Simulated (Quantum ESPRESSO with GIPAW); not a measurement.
**Solid-state NMR of TlF by GIPAW**

Wanted: NMR shieldings for each site of TlF.

**The experiment.** The 19F shift is -19.1 ppm against CFCl3, in “NMR shieldings from density functional perturbation theory: GIPAW versus all-electron calculations” (2016; arXiv:1609.03770), quoting earlier work.

Program: Quantum ESPRESSO with GIPAW 8.0dev (patched build). Level of theory: DFT, PBEsol, plane-wave PAW (pslibrary 1.0.0 recipes), scalar-relativistic, GIPAW; a patched development version of the program. Results are calculated unless marked as measured.

This is a report of a sequence of runs, with most program output left out.

## 1. Starting point

It takes space group Pbcm (No. 57, orthorhombic). Conventional cell: a = 6.096 Å, b = 5.489 Å, c = 5.183 Å, α = 90.00°, β = 90.00°, γ = 90.00°. Tl has 2 F at 2.44 to 2.52 Å nearest. Nearest to F lie 2 Tl at 2.44 to 2.52 Å. Farther neighbours and most contacts between anions are not listed.

The cell is an entry of the Crystallography Open Database.

This structure had its atoms relaxed beforehand (DFT, PBEsol, plane-wave PAW (pslibrary 1.0.0 recipes), Quantum ESPRESSO with GIPAW), starting from the database entry, since shieldings follow bond lengths closely.

## 2. The SCF step

GIPAW is a response on top of the ground state, so the wavefunctions come first. Their errors pass straight into the induced current, hence the tight threshold. No empty states are asked for: the response is solved without them. The mesh has a spacing of 0.23 Å⁻¹ at most. The PAW files were made with ld1.x from the pslibrary 1.0.0 recipes, with GIPAW reconstruction switched on (the recipe of F slightly mended, as the packaged one fails to give a sound file).

scf.in

```
&control
  calculation = 'scf'
  prefix = 'x'
  outdir = './tmp/'
  pseudo_dir = './'
/
&system
  ibrav = 0
  nat = 8
  ntyp = 2
  ecutwfc = 55
  ecutrho = 330
  nbnd = 40
/
&electrons
  conv_thr = 1.0d-10
  mixing_beta = 0.7
  electron_maxstep = 100
/
ATOMIC_SPECIES
  Tl 204.380 Tl.pbesol-dn-kjpaw_psl.1.0.0-gipaw.UPF
  F 18.998 F.pbesol-n-kjpaw_psl.1.0.0-gipaw.UPF
CELL_PARAMETERS angstrom
  6.09556000 0.00000000 0.00000000
  0.00000000 5.48860000 0.00000000
  0.00000000 0.00000000 5.18300000
ATOMIC_POSITIONS crystal
  Tl 0.74681675 0.50735013 0.25000000
  Tl 0.25318325 0.49264987 0.75000000
  Tl 0.74681675 0.99264987 0.75000000
  Tl 0.25318325 0.00735013 0.25000000
  F 0.14380543 0.56414660 0.25000000
  F 0.85619457 0.43585340 0.75000000
  F 0.14380543 0.93585340 0.75000000
  F 0.85619457 0.06414660 0.25000000
K_POINTS automatic
  5 5 6 1 1 1
```

Command:

```
mpirun -np 4 pw.x -nk 4 -in scf.in > scf.out
```

The job ended after 80 s (4 MPI ranks of Arm Neoverse V1, shared host; peak memory 1 GiB; 5.4 min of CPU time).

It converged in 14 cycles to an estimated accuracy of 4e-11 Ry, on 27 irreducible k-points.

## 3. Shieldings

A uniform field breaks periodicity, so gipaw.x applies it as a wave of small q and takes the limit. It solves for the first-order states, builds the induced current and gets the field at each nucleus by Biot–Savart; the PAW spheres add what the smooth waves miss near the nuclei. pawproj makes the reconstruction use the PAW data sets' own projectors.

nmr.in

```
&inputgipaw
  job = 'nmr'
  prefix = 'x'
  tmp_dir = './tmp/'
  restart_mode = 'from_scratch'
  verbosity = 'low'
  q_gipaw = 0.01
  spline_ps = .true.
  conv_threshold = 1.0d-11
  use_nmr_macroscopic_shape = .false.
  pawproj(1) = .true.
  pawproj(2) = .true.
/
```

Command:

```
mpirun -np 4 gipaw.x -in nmr.in > nmr.out
```

Elapsed: 21 min, on 4 MPI ranks; peak memory 0.54 GiB; 86 min of CPU time.

The f-sum rule is met to 0.012 of 75.0 (0.02 %). Converged shieldings require that this miss be small, but a small miss does not prove them.

From the symmetric part of each tensor, with principal values σ11 ≤ σ22 ≤ σ33: σ_iso is their mean, the span is σ33 − σ11 and the skew 3(σ_iso − σ22)/span. (gipaw.x prints an anisotropy in another convention.)

| site | atom no. | atoms in cell | σ_iso (ppm) | span (ppm) | skew |
| --- | --- | --- | --- | --- | --- |
| Tl | 1 | 4 | 9147 | 493 | 0.83 |
| F | 5 | 4 | 127.4 | 45.9 | 0.83 |

The macroscopic shape term is switched off. For a spherical sample the valence susceptibility of this run would add about 12 ppm to every site, a rough estimate, since the susceptibility converges slowly and lacks part of the PAW terms. Differences within the crystal don't depend on it, but shieldings of different compounds can't be compared to better than a few ppm without it.

In this run the largest span among the lighter atoms is that of F (site symmetry m), with principal values 110.8, 114.7 and 156.7 ppm.

How the isotropic values are made up (ppm). The core part is that of the free atom's core; bare is the current of the smooth valence states; the last two are what the PAW spheres add to the diamagnetic and the paramagnetic current:

| site | core | bare | reconstruction, dia | reconstruction, para |
| --- | --- | --- | --- | --- |
| Tl | 10872.1 | 127.3 | 31.8 | -1884.4 |
| F | 305.8 | 56.4 | 42.5 | -277.2 |

## 4. From shieldings to shifts

Covalently bonded atoms count as neighbours within 1.18 times the sum of their radii. Otherwise a cation's neighbours lie within 1.2 times its shortest bond (1.3 for large cations, each anion's radius taken off where they differ), and an anion's are the cations that count it.

| site | atom no. | atoms in cell | surroundings | bonds (Å) | σ_iso (ppm) |
| --- | --- | --- | --- | --- | --- |
| Tl | 1 | 4 | TlF5 | 2.44 to 3.13 | 9147 |
| F | 5 | 4 | bound to Tl5 | 2.44 to 3.13 | 127.4 |

Simulated spectrum: 205Tl static powder, 14.1 T (352.1 MHz), lines broadened by 9.9 ppm; the axis counts ppm from the isotropic position of Tl, as −Δσ; rigid lattice, with dipolar and J couplings left out.

offset (ppm), intensity and a bar:
```
      237       0.00 
      218       0.00 
      199       0.01 
      180       0.18 #####
      163       0.62 ###################
      144       0.87 ##########################
      136       1.00 ##############################
      125       0.72 ######################
      107       0.54 ################
       88       0.45 ##############
       69       0.40 ############
       52       0.36 ###########
       33       0.33 ##########
       14       0.31 #########
       -5       0.29 #########
      -23       0.27 ########
      -41       0.26 ########
      -60       0.25 #######
      -78       0.24 #######
      -97       0.23 #######
     -116       0.22 #######
     -133       0.22 ######
     -152       0.21 ######
     -171       0.20 ######
     -190       0.20 ######
     -208       0.19 ######
     -227       0.19 ######
     -246       0.18 #####
     -263       0.18 #####
     -282       0.17 #####
     -301       0.17 #####
     -319       0.04 #
     -338       0.00 
     -357       0.00 
     -374       0.00
```

Most prominent maxima (ppm: height): 136: 1.00.

## 5. Cost against result

Each row names what was changed: another functional shows how far the paramagnetic term hangs on the exchange-correlation form; another cutoff tests the basis; another mesh tests the sampling of the zone.

Changes of σ_iso (ppm) against the run above (PBEsol, cutoffs 55 and 330 Ry, mesh 5×5×6, 1.5 h). Times are CPU times of pw.x and gipaw.x together, on 4 MPI ranks of Arm Neoverse V1, shared host; on a shared host they are rough. A run is marked as doubtful where the f-sum miss passes 0.015 electrons, or that much for each three atoms in larger cells (with Tl, Pb, Hg, Bi or Sn a third of that, or a mesh spacing over 0.26 Å⁻¹), or where the susceptibility is unphysically large.

| run | CPU time | f-sum miss | Tl | F |
| --- | --- | --- | --- | --- |
| LDA | 86 min | 0.011 | -43.1 | -11.2 |
| cutoffs 40 and 320 Ry (marked) | 51 min | 0.10 | +9.8 | +0.8 |
| mesh 3×3×4 (marked) | 27 min | 0.047 | -0.3 | -12.2 |

The largest move is -43.1 ppm, on Tl, from LDA.

## 6. Comparison with the measured values

Without a fitted line the measured shift still tests the calculation: for an exact theory σ + δ is one number for all compounds of a nucleus, up to the shape term, which is left out of σ and differs by some ppm between compounds.

| nucleus, site | σ_iso (ppm) | measured δ (ppm) | σ + δ (ppm) | σ + δ of other compounds, same level |
| --- | --- | --- | --- | --- |
| 19F, F | 127.4 | -19.1 | 108.3 | HgF2 141.3 |

## 7. Summary of results

| Item | Value |
| --- | --- |
| 19F shielding without shape term | 127.4 ppm |
| 205Tl shielding without shape term | 9147 ppm |

In words: 19F has one site (bound to Tl5), with isotropic shielding 127.4 ppm (shape term left out). A shift needs a reference, δ = σ_ref − σ, fixed on measured compounds; for 19F of this kind at this level too few were at hand, or they scattered too widely about a line, so none is given. For 19F, σ + δ is 108.3 ppm here and 141.3 ppm in HgF2: with that reference and slope one the shift would be off by +33.0 ppm. A finer mesh and a higher cutoff were not carried through on these files. The largest change with the functional is 43.1 ppm in absolute shielding; part of that drops out once each functional has its own reference line. Spin-orbit coupling is missing, which matters for Tl and for the light atoms bound to such centres. The scalar-relativistic files are used with non-relativistic response operators, which weighs most on the heavy atoms' own shieldings. This build of gipaw.x prints that it is not audited and that its numbers are no references by themselves. It also reports spline_ps as false although the input sets it; why was not traced.

[Logs are printed without paths, hosts, clocks, repeated set-up lines and the standing remarks that a program may print on its own settings, such as how far it seeks lower states.]

[Hosts, paths, dates, database ids (printed as entryN), source tags and the programs' standing remarks are cut or masked in the printed files.]

[Where no reference line passes its bar on scatter, no shift is given, so a measured shift of this compound may stand uncompared.]
